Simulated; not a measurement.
# Ta_i (6-fold void) (0) in a 40-atom cell of KTaO3 (Pm-3m)

Aim: the structure, spin and electronic states of Ta_i (6-fold void) in KTaO3 (Pm-3m) with charge 0. The model is a cell of 40 host atoms with 1 Ta put in.

Main program and level: unnamed code; plane-wave PAW DFT, LDA, PBEsol and r2SCAN; relaxation and single points of a defect supercell.

**1. Starting point**

The cell holds 41 atoms: 8 K, 9 Ta and 24 O. Its edges and angles: a = 7.904 Å, b = 7.904 Å, c = 7.904 Å, α = 90.0°, β = 90.0°, γ = 90.0°. It derives from KTaO3 (space group Pm-3m). Nearest the centre at fractional (0.250, 0.250, 1.000): Ta41 at 0.00 Å, K1 at 1.98 Å, K6 at 1.98 Å, O3 at 1.98 Å, O15 at 1.98 Å, O23 at 1.98 Å, O5 at 1.98 Å, Ta12 at 2.79 Å.

Structure file:

```xyz
41
Lattice="7.9040 0.0000 0.0000 0.0000 7.9040 0.0000 0.0000 0.0000 7.9040" Properties=species:S:1:pos:R:3 pbc="T T T"
K     1.9760    1.9760    1.9760
Ta    0.0000    0.0000    0.0000
O     0.0000    1.9760    0.0000
O     0.0000    0.0000    1.9760
O     1.9760    0.0000    0.0000
K     1.9760    1.9760    5.9280
Ta    0.0000    0.0000    3.9520
O     0.0000    1.9760    3.9520
O     0.0000    0.0000    5.9280
O     1.9760    0.0000    3.9520
K     1.9760    5.9280    1.9760
Ta    0.0000    3.9520    0.0000
O     0.0000    5.9280    0.0000
O     0.0000    3.9520    1.9760
O     1.9760    3.9520    0.0000
K     1.9760    5.9280    5.9280
Ta    0.0000    3.9520    3.9520
O     0.0000    5.9280    3.9520
O     0.0000    3.9520    5.9280
O     1.9760    3.9520    3.9520
K     5.9280    1.9760    1.9760
Ta    3.9520    0.0000    0.0000
O     3.9520    1.9760    0.0000
O     3.9520    0.0000    1.9760
O     5.9280    0.0000    0.0000
K     5.9280    1.9760    5.9280
Ta    3.9520    0.0000    3.9520
O     3.9520    1.9760    3.9520
O     3.9520    0.0000    5.9280
O     5.9280    0.0000    3.9520
K     5.9280    5.9280    1.9760
Ta    3.9520    3.9520    0.0000
O     3.9520    5.9280    0.0000
O     3.9520    3.9520    1.9760
O     5.9280    3.9520    0.0000
K     5.9280    5.9280    5.9280
Ta    3.9520    3.9520    3.9520
O     3.9520    5.9280    3.9520
O     3.9520    3.9520    5.9280
O     5.9280    3.9520    3.9520
Ta    1.9760    1.9760    7.9040
```

Known beforehand: the electronic dielectric constant, 5.45, and the static one, 231.95, computed on the host (DFPT, LDA).

The cell's shortest repeat is 7.9 Å.

Spin is on, and the cell's moment is fixed at 1 μB.

**2. Geometry, LDA**

Each atom starts 0.03 Å or so off its site in a random direction: a symmetric start keeps its symmetry, and would miss off-centre moves and Jahn–Teller distortions. Forces are taken at one point at (¼, ¼, ¼). The electron count is odd, so at least one spin is unpaired; this run locks the moment at 1 μB.

The input, q0_M1.relax/input.yaml:

```yaml
crystal:
  lattice:
    - [3.95197806, 0.0, 0.0]
    - [0.0, 3.95197806, 0.0]
    - [0.0, 0.0, 3.95197806]
  atoms:
    - { symbol: K, position: [0.5, 0.5, 0.5] }
    - { symbol: Ta, position: [0.0, 0.0, 0.0] }
    - { symbol: O, position: [0.0, 0.5, 0.0] }
    - { symbol: O, position: [0.0, 0.0, 0.5] }
    - { symbol: O, position: [0.5, 0.0, 0.0] }
  supercell: [2, 2, 2]
  defects: [{ interstitial: { symbol: Ta, position: [0.25, 0.25, 1.0] } }]
basis:
  ecutwfc: 420
  xc_grid: 2
hamiltonian:
  xc: lda
kpoints:
  mp_grid: { grid: [1, 1, 1], shift: [0.25, 0.25, 0.25] }
magnetization:
  spin_polarized: true
  initial_magnetization: 1
  spin_locking: { lock_magnetization: hard }
scf:
  occupations: { method: fixed }
  max_iter: 100
output:
  forces: true
  charged_corrections: { epsilon: 5.45, static_epsilon: 231.95 }
relax:
  f_tol: 0.01
  max_steps: 80
  random_displacement: { amplitude: 0.03, seed: 8200 }
checkpoint:
  write: "../q0_M1.relax.run"
  compress: false
  write_wavefunctions: true
  write_every: 100000
```

Launch:

```bash
dft run input.yaml --threads 4 --pin off --max-ram 6594MiB --backend cpu --events-out ev --progress --plain --runs-dir out
```

Numbers of over 12 decimals in the logs are rounded to 6 here.

Output:

```text
[... repeated set-up lines and file paths are left out, and long positions are rounded to six places ...]
Engine: dft, x86_64-unknown-linux-gnu
Pseudopotentials: kind: paw
Pseudopotential: K, paw, valence charge 9, recommended cutoff 420 eV (normal), K.paw
Pseudopotential: Ta, paw, valence charge 13, recommended cutoff 420 eV (normal), Ta.paw
Pseudopotential: O, paw, valence charge 6, recommended cutoff 420 eV (normal), O.paw
Functional definition: SPW92
  exchange = slater_x
  correlation = pw_c
Crystal: 41 atoms, lattice volume = 493.780 Å³
Basis set: ecut = 420 eV, 9771 PW (Γ), exchange–correlation on 108×108×108 points (8 copies of the dense FFT grid, shifted against one another)
Bands: 208, of which v1, the nominal top of the filled ones, is band 167 counted from 1 (166 counted from 0)
Symmetry: 1 space group operations
k-points: 1
Non-local potential: K, projectors of the file, l = 0: 3, l = 1: 2, l = 2: 2
Non-local potential: Ta, projectors of the file, l = 0: 3, l = 1: 2, l = 2: 2, l = 3: 1
Non-local potential: O, projectors of the file, l = 0: 2, l = 1: 2, l = 2: 1
PAW form: soft (Blöchl's): semilocal exchange-correlation on the pseudo side does not see the compensation charge
PAW frozen core: K, regenerated for the run's functional, and the local potential with it (the file was generated under x = pbe(κ = 0.804, μ = 0.219515), c = pbe(β = 0.066725))
PAW frozen core: Ta, regenerated for the run's functional, and the local potential with it (the file was generated under x = pbe(κ = 0.804, μ = 0.219515), c = pbe(β = 0.066725))
PAW frozen core: O, regenerated for the run's functional, and the local potential with it (the file was generated under x = pbe(κ = 0.804, μ = 0.219515), c = pbe(β = 0.066725))
PAW one-centre angular grid: K, 110 points (default); XC on 64 Gauss nodes
PAW one-centre angular grid: Ta, 590 points (default); XC on 64 Gauss nodes
PAW one-centre angular grid: O, 110 points (default); XC on 64 Gauss nodes
Initial density: superposition of atomic densities (chi_scale 0.1, normalization cell, long waves kept (reshape's long-wave potential 0.22 eV rms))
Starting moments: Σ|m| = 1 μB on 41 of 41 sites
Initial wavefunctions: pseudopotential atomic-orbital guess
Functional: x = slater, c = lda
SCF iter   1: F=—  HF=-112496.016380 eV  |F-HF|=—  |Δ(HF+E_count)|=         —  Δρ=4.57e-2 (↑4.24e-2 ↓4.57e-2)  dr2=9.58e1  dr2_m=1.74e-1  M=1.000 μB ∫|m|=1.072 μB  β_m=0.30  ethr=3.10e-3  ⟨swp⟩=5.0  Hψ=1404  notcnv=0  defer=70
preconditioner: auto → Resta (q_TF=auto, 2.555 Å⁻¹)  ε∞=4.8  [insulator: Δε(μ)=0.311 eV  Ē_g=13.432 eV  n_scr=146 (ndim 8)  ℏωp=26.2 eV  f_vac=0.000  ε∞_Penn≈4.8]
spin=Collinear: Resta preconditioning applied to the charge; magnetization (m = ρ↑ − ρ↓) channel mixes plain (no charge-response kernel on spin).
SCF iter   2: F=—  HF=-112482.052649 eV  |F-HF|=—  |Δ(HF+E_count)|=    1.40e1  Δρ=2.35e-2 (↑2.35e-2 ↓2.29e-2)  dr2=1.69e1  dr2_m=1.26e-1  M=1.000 μB ∫|m|=1.080 μB  β_m=0.40  ethr=3.10e-3  ⟨swp⟩=4.0  Hψ=816  notcnv=0  defer=72
SCF iter   3: F=—  HF=-112479.020548 eV  |F-HF|=—  |Δ(HF+E_count)|=    3.03e0  Δρ=1.34e-2 (↑1.06e-2 ↓1.34e-2)  dr2=2.17e0  dr2_m=7.60e-2  M=1.000 μB ∫|m|=1.057 μB  β_m=0.45  ethr=3.10e-3  ⟨swp⟩=2.5  Hψ=655  notcnv=0  defer=76
SCF iter   4: F=—  HF=-112478.689543 eV  |F-HF|=—  |Δ(HF+E_count)|=   3.31e-1  Δρ=8.47e-3 (↑5.93e-3 ↓8.47e-3)  dr2=7.89e-1  dr2_m=4.01e-2  M=1.000 μB ∫|m|=1.051 μB  β_m=0.54  ethr=6.52e-4  ⟨swp⟩=3.0  Hψ=741  notcnv=0  defer=78
SCF iter   5: F=—  HF=-112478.568658 eV  |F-HF|=—  |Δ(HF+E_count)|=   1.21e-1  Δρ=8.09e-3 (↑2.92e-3 ↓8.09e-3)  dr2=4.31e-1  dr2_m=5.11e-2  M=1.000 μB ∫|m|=1.076 μB  β_m=0.47  ethr=2.37e-4  ⟨swp⟩=2.0  Hψ=637  notcnv=0  defer=79
SCF iter   6: F=—  HF=-112478.533565 eV  |F-HF|=—  |Δ(HF+E_count)|=   3.51e-2  Δρ=3.64e-3 (↑1.26e-3 ↓3.64e-3)  dr2=7.35e-2  dr2_m=1.25e-2  M=1.000 μB ∫|m|=1.077 μB  β_m=0.54  ethr=1.29e-4  ⟨swp⟩=2.0  Hψ=596  notcnv=0  defer=79
SCF iter   7: F=—  HF=-112478.527660 eV  |F-HF|=—  |Δ(HF+E_count)|=   5.90e-3  Δρ=2.37e-3 (↑6.12e-4 ↓2.37e-3)  dr2=2.68e-2  dr2_m=6.02e-3  M=1.000 μB ∫|m|=1.078 μB  β_m=0.70  ethr=2.21e-5  ⟨swp⟩=2.0  Hψ=509  notcnv=0  defer=79
SCF iter   8: F=—  HF=-112478.526368 eV  |F-HF|=—  |Δ(HF+E_count)|=   1.29e-3  Δρ=9.88e-4 (↑2.96e-4 ↓9.88e-4)  dr2=5.46e-3  dr2_m=1.07e-3  M=1.000 μB ∫|m|=1.079 μB  β_m=0.70  ethr=8.06e-6  ⟨swp⟩=2.0  Hψ=583  notcnv=0  defer=79
SCF iter   9: F=—  HF=-112478.525978 eV  |F-HF|=—  |Δ(HF+E_count)|=   3.89e-4  Δρ=4.84e-4 (↑1.14e-4 ↓4.84e-4)  dr2=8.72e-4  dr2_m=2.97e-4  M=1.000 μB ∫|m|=1.079 μB  β_m=0.76  ethr=1.64e-6  ⟨swp⟩=2.0  Hψ=628  notcnv=0  defer=76
SCF iter  10: F=—  HF=-112478.527060 eV  |F-HF|=—  |Δ(HF+E_count)|=   1.08e-3  Δρ=9.50e-5 (↑8.43e-5 ↓9.50e-5)  dr2=8.66e-5  dr2_m=1.08e-5  M=1.000 μB ∫|m|=1.078 μB  β_m=0.76  ethr=2.62e-7  ⟨swp⟩=2.0  Hψ=698  notcnv=0  defer=73
SCF iter  11: F=—  HF=-112478.527053 eV  |F-HF|=—  |Δ(HF+E_count)|=   6.70e-6  Δρ=5.20e-5 (↑3.63e-5 ↓5.20e-5)  dr2=3.56e-5  dr2_m=1.85e-6  M=1.000 μB ∫|m|=1.078 μB  β_m=0.70  ethr=2.60e-8  ⟨swp⟩=2.0  Hψ=627  notcnv=0  defer=73
SCF iter  12: F=—  HF=-112478.527049 eV  |F-HF|=—  |Δ(HF+E_count)|=   3.59e-6  Δρ=4.50e-5 (↑1.31e-5 ↓4.50e-5)  dr2=1.06e-5  dr2_m=2.36e-6  M=1.000 μB ∫|m|=1.077 μB  β_m=0.63  ethr=1.07e-8  ⟨swp⟩=2.0  Hψ=606  notcnv=0  defer=73
SCF iter  13: F=—  HF=-112478.527049 eV  |F-HF|=—  |Δ(HF+E_count)|=   6.10e-7  Δρ=2.74e-5 (↑5.87e-6 ↓2.74e-5)  dr2=2.81e-6  dr2_m=8.82e-7  M=1.000 μB ∫|m|=1.077 μB  β_m=0.81  ethr=3.19e-9  ⟨swp⟩=2.0  Hψ=579  notcnv=0  defer=73
SCF iter  14: F=-112478.527048 eV  HF=-112478.527049 eV  |F-HF|=3.90e-7  |Δ(HF+E_count)|=   4.30e-8  Δρ=5.67e-6 (↑5.13e-6 ↓5.67e-6)  dr2=4.65e-7  dr2_m=8.18e-9  M=1.000 μB ∫|m|=1.077 μB  ethr=7.51e-10  ⟨swp⟩=3.5  Hψ=1077  notcnv=0
SCF 1 converged in 14 iterations: F = -112478.527048 eV  dr2 = 4.65e-7
  greatest PAW one-centre occupation: 1.000 electrons in one spin orbital (limit 2), on the Ta atom at site 6 (counted from 0), in its partial waves of l = 0
relax step   1: F+E_penalty+E_count = -112478.52704827 eV  Δ(F+E_penalty+E_count) = +0.000e0 eV  max|allowed force component| = 1.363e1 eV/Å  Δτ_max = 0.0000 Å  (14 SCF iters, dr2 threshold 2.50e-6 eV, accepted)
[... the SCF cycles and remarks between the steps are left out from here to the last step ...]
relax step   2: F+E_penalty+E_count = -112482.58586631 eV  Δ(F+E_penalty+E_count) = -4.059e0 eV  max|allowed force component| = 4.435e0 eV/Å  Δτ_max = 0.1950 Å  (8 SCF iters, dr2 threshold 1.00e-4 eV, accepted)
relax step   3: F+E_penalty+E_count = -112483.80135566 eV  Δ(F+E_penalty+E_count) = -1.215e0 eV  max|allowed force component| = 1.821e0 eV/Å  Δτ_max = 0.2000 Å  (7 SCF iters, dr2 threshold 1.00e-4 eV, accepted)
relax step   4: F+E_penalty+E_count = -112484.10557150 eV  Δ(F+E_penalty+E_count) = -3.042e-1 eV  max|allowed force component| = 2.214e-1 eV/Å  Δτ_max = 0.1105 Å  (9 SCF iters, dr2 threshold 1.00e-4 eV, accepted)
relax step   5: F+E_penalty+E_count = -112484.10773794 eV  Δ(F+E_penalty+E_count) = -2.166e-3 eV  max|allowed force component| = 4.462e-1 eV/Å  Δτ_max = 0.0615 Å  (11 SCF iters, dr2 threshold 3.06e-6 eV, accepted)
relax step   6: F+E_penalty+E_count = -112484.13767326 eV  Δ(F+E_penalty+E_count) = -2.994e-2 eV  max|allowed force component| = 1.091e-1 eV/Å  Δτ_max = 0.0390 Å  (8 SCF iters, dr2 threshold 1.24e-5 eV, accepted)
relax step   7: F+E_penalty+E_count = -112484.13876593 eV  Δ(F+E_penalty+E_count) = -1.093e-3 eV  max|allowed force component| = 4.578e-2 eV/Å  Δτ_max = 0.0036 Å  (7 SCF iters, dr2 threshold 7.43e-7 eV, accepted)
relax step   8: F+E_penalty+E_count = -112484.13947334 eV  Δ(F+E_penalty+E_count) = -7.074e-4 eV  max|allowed force component| = 2.218e-2 eV/Å  Δτ_max = 0.0051 Å  (8 SCF iters, dr2 threshold 1.31e-7 eV, accepted)
relax step   9: F+E_penalty+E_count = -112484.13960893 eV  Δ(F+E_penalty+E_count) = -1.356e-4 eV  max|allowed force component| = 1.091e-2 eV/Å  Δτ_max = 0.0016 Å  (7 SCF iters, accepted)
SCF iter   1: F=—  HF=-112484.138569 eV  |F-HF|=—  |Δ(HF+E_count)|=         —  Δρ=6.24e-5 (↑5.61e-5 ↓6.24e-5)  dr2=7.54e-5  dr2_m=7.98e-7  M=1.000 μB ∫|m|=1.115 μB  β_m=0.30  ethr=2.86e-7  ⟨swp⟩=5.0  Hψ=807  notcnv=0  defer=78
SCF iter   2: F=—  HF=-112484.139669 eV  |F-HF|=—  |Δ(HF+E_count)|=   1.10e-3  Δρ=4.01e-5 (↑3.53e-5 ↓4.01e-5)  dr2=2.47e-5  dr2_m=4.17e-7  M=1.000 μB ∫|m|=1.115 μB  β_m=0.50  ethr=2.27e-8  ⟨swp⟩=1.0  Hψ=446  notcnv=0  defer=68
SCF iter   3: F=—  HF=-112484.139662 eV  |F-HF|=—  |Δ(HF+E_count)|=   7.19e-6  Δρ=1.30e-5 (↑1.16e-5 ↓1.30e-5)  dr2=3.53e-6  dr2_m=7.61e-8  M=1.000 μB ∫|m|=1.115 μB  β_m=0.51  ethr=7.41e-9  ⟨swp⟩=2.0  Hψ=658  notcnv=0  defer=68
SCF iter   4: F=—  HF=-112484.139661 eV  |F-HF|=—  |Δ(HF+E_count)|=   6.08e-7  Δρ=4.71e-6 (↑4.71e-6 ↓4.69e-6)  dr2=4.51e-7  dr2_m=1.76e-8  M=1.000 μB ∫|m|=1.115 μB  β_m=0.55  ethr=1.06e-9  ⟨swp⟩=2.0  Hψ=543  notcnv=0  defer=68
iter 5 did not close the SCF: its close was put off for a magnetic moment that had not settled (scf_convergence_deferred on its scf_iter line)
SCF iter   5: F=-112484.139661 eV  HF=-112484.139661 eV  |F-HF|=3.13e-8  |Δ(HF+E_count)|=   5.73e-8  Δρ=2.07e-6 (↑2.07e-6 ↓1.99e-6)  dr2=6.37e-8  dr2_m=3.91e-9  M=1.000 μB ∫|m|=1.115 μB  β_m=0.65  ethr=3.00e-11  ⟨swp⟩=4.0  Hψ=1135  notcnv=0
iter 6 did not close the SCF: its close was put off for a magnetic moment that had not settled (scf_convergence_deferred on its scf_iter line)
SCF iter   6: F=-112484.139661 eV  HF=-112484.139661 eV  |F-HF|=1.32e-8  |Δ(HF+E_count)|=   6.52e-9  Δρ=1.02e-6 (↑9.12e-7 ↓1.02e-6)  dr2=1.80e-8  dr2_m=6.12e-10  M=1.000 μB ∫|m|=1.115 μB  β_m=0.61  ethr=1.91e-11  ⟨swp⟩=2.0  Hψ=1089  notcnv=0
SCF iter   7: F=-112484.139661 eV  HF=-112484.139661 eV  |F-HF|=2.04e-10  |Δ(HF+E_count)|=   2.65e-9  Δρ=2.88e-7 (↑2.85e-7 ↓2.88e-7)  dr2=1.05e-9  dr2_m=5.94e-11  M=1.000 μB ∫|m|=1.115 μB  ethr=5.40e-12  ⟨swp⟩=1.0  Hψ=921  notcnv=0
SCF 10 converged in 7 iterations: F = -112484.139661 eV  dr2 = 1.05e-9
relax step  10: F+E_penalty+E_count = -112484.13966110 eV  Δ(F+E_penalty+E_count) = -5.216e-5 eV  max|allowed force component| = 9.825e-3 eV/Å  Δτ_max = 0.0011 Å  (7 SCF iters, accepted)
NSCF: frozen V_eff on 1 k-points
the band table was solved once a step of the walk had ended and its energy, with any forces and stress, was formed, with the checks that follow a solve (1872 applications of the Hamiltonian). They found nothing against the state; [...]
SCF converged after 7 iterations
Stability checked in part: among states of this total moment the steps that led to this state did not find it unstable. No probe was made; neither looks for a lower state of another moment (fixed_total_moment; see scf.lower_state_search)
Magnetization: 1.0000 μB (167.0000 up, 166.0000 down)
Absolute magnetization: 1.1222 μB (∫|ρ↑−ρ↓|, with the PAW one-centre terms)
Spin contamination: 0.0092 ħ² per cell (⟨S²⟩ above its minimum at these occupations)
Per-site moments (μB) at R_I (Å): [(0.017630, 0.985496), (0.00905663, 0.806442), (0.024584, 0.828508), [... 38 left out ...]
Free energy (F): -112484.139661 eV
Harris-Foulkes:  -112484.139661 eV  (|F-HF|=2.04e-10)
Internal energy: -112484.139661 eV  (E = F + TS)
E sigma→0 (E₀):  -112484.139661 eV
Fermi energy:    12.117848 (↑ 11.987994, ↓ 12.117848) eV
--- Per-component energies (eV) ---
  E_band       = -1926.046162
  E_kinetic    = 9558.791854
  E_local      = -18055.599339  (includes V_loc(G=0)·N_el)
  E_nonlocal   = 1510.785828
  E_hartree    = 6334.938887
  E_xc         = -4774.029255
  E_vxc        = -5406.508405  (∫ρ·V_xc dr)
  E_paw        = -82824.599437  (= ΣΔE_a)
  E_vpaw       = -2203.454254  (= ΣTr[D̂ρ^β])
  E_aug_tail   = 0.060350  (compensation charges beyond the density's cutoff)
  E_ewald      = -24241.204789
  E_core_change = 6.716240  (= ΣΔE_core)
  E_smearing   = -0.000000  (= −TS)
  E_closure    = -0.000000  (closes the sum)
  Σ components = -112484.139661   (vs F -112484.139661, Δ=0.00e0)
--- Forces (eV/Å), atoms counted from 1 ---
  atom   1  K     -0.00027188    -0.00180905     0.00280086
  atom   2  Ta    -0.00117541    -0.00610668    -0.00545593
  atom   3  O     -0.00271906     0.00246588     0.00121667
  [... 1 atom left out ...]
  atom   5  O      0.00410899     0.00209135    -0.00020908
  atom   6  K     -0.00153698    -0.00023174    -0.00283053
  [... 5 atoms left out ...]
  atom  12  Ta    -0.00131097    -0.00095635    -0.00159095
  [... 2 atoms left out ...]
  atom  15  O     -0.00226502     0.00092472    -0.00026096
  [... 6 atoms left out ...]
  atom  22  Ta    -0.00648856     0.00600158     0.00560193
  atom  23  O     -0.00023279    -0.00409105    -0.00136500
  [... 8 atoms left out ...]
  atom  32  Ta     0.00982492     0.00219557     0.00615818
  [... 8 atoms left out ...]
  atom  41  Ta     0.00304457    -0.00462251     0.00035668
  max |Σ_I F_I| component: 8.66e-6 eV/Å
--- Band table (eV) ---
  k-point 0 ↑: bands = ["-57.3843", "-57.3841", "-57.3834", "-57.3828", [... 200 left out ...] "18.3596", "18.4585", "18.4919", "18.5824"]
  k-point 0 ↓: bands = ["-57.3810", "-57.3807", "-57.3805", "-57.3799", [... 200 left out ...] "18.4037", "18.4742", "18.5021", "18.6230"]
--- Relaxed structure (10 steps of the walk, 10 accepted, 0 SCFs on fresh bases) ---
  F+E_penalty+E_count = -112484.13966110 eV   max|allowed force component| = 9.825e-3 eV/Å
  atoms:
    - { symbol: K, position: [0.252410, 0.251895, 0.301672] }
    - { symbol: Ta, position: [0.000107, -0.000445, -0.001089] }
    - { symbol: O, position: [-0.017437, 0.253593, -0.004597] }
    [... 1 atom left out ...]
    - { symbol: O, position: [0.254131, -0.018071, -0.004541] }
    - { symbol: K, position: [0.247655, 0.246965, 0.697184] }
    [... 5 atoms left out ...]
    - { symbol: Ta, position: [-0.008177, 0.507505, -0.000554] }
    [... 2 atoms left out ...]
    - { symbol: O, position: [0.245719, 0.516890, 0.003354] }
    [... 6 atoms left out ...]
    - { symbol: Ta, position: [0.508052, -0.008734, -0.000657] }
    - { symbol: O, position: [0.517336, 0.245190, 0.003404] }
    [... 8 atoms left out ...]
    - { symbol: Ta, position: [0.499728, 0.499217, -4.8083568852930825e-5] }
    [... 8 atoms left out ...]
    - { symbol: Ta, position: [0.249936, 0.249426, -0.000572] }
```

Run time: 91 s. Hardware: 4 threads of Intel Xeon Platinum 8488C (Sapphire Rapids), shared host; peak memory 1.4 GiB.

The steps of the relaxation:

```csv
step,energy less that of the first step (eV),largest force component (eV/Å)
1,0.0000,13.6309
2,-4.0588,4.4348
3,-5.2743,1.8208
4,-5.5785,0.2214
5,-5.5807,0.4462
6,-5.6106,0.1091
7,-5.6117,0.0458
8,-5.6124,0.0222
9,-5.6126,0.0109
10,-5.6126,0.0098
```

The atoms that moved most (Å, from the sites as typed, ahead of the random displacement, the mean shift of all atoms taken out):

```
atom      dx      dy      dz  length
  K1   0.019   0.020   0.413   0.414
  K6  -0.018  -0.019  -0.413   0.414
 O15  -0.033   0.138   0.031   0.146
  O5   0.033  -0.138  -0.031   0.145
  O3  -0.137   0.033  -0.032   0.145
 O23   0.137  -0.033   0.031   0.145
Ta22   0.064  -0.064  -0.001   0.091
Ta12  -0.064   0.064   0.000   0.091
```

The largest force component ends at 0.0098 eV/Å, within the tolerance of 0.01 eV/Å. The energy fell by 5.61 eV, counted from the randomly displaced start.

Neighbours of Ta41 at the end:

```csv
atom,distance (Å)
O3,2.114
O23,2.114
O15,2.115
O5,2.115
K6,2.389
K1,2.389
Ta32,2.792
Ta2,2.793
```

[end of part 1 of 3]

[Logs are printed without paths, hosts, clocks, repeated set-up lines and the standing remarks that a program may print on its own settings, such as how far it seeks lower states.]

[Hosts, paths, dates, database ids (printed as entryN), source tags and the programs' standing remarks are cut or masked in the printed files.]

[A defect's name tells the site on which it was built; relaxed atoms can leave that site.]

[For some hosts the program warned that the k-mesh of the response run may be too coarse for force constants and the static dielectric constant; such warnings are not shown here.]
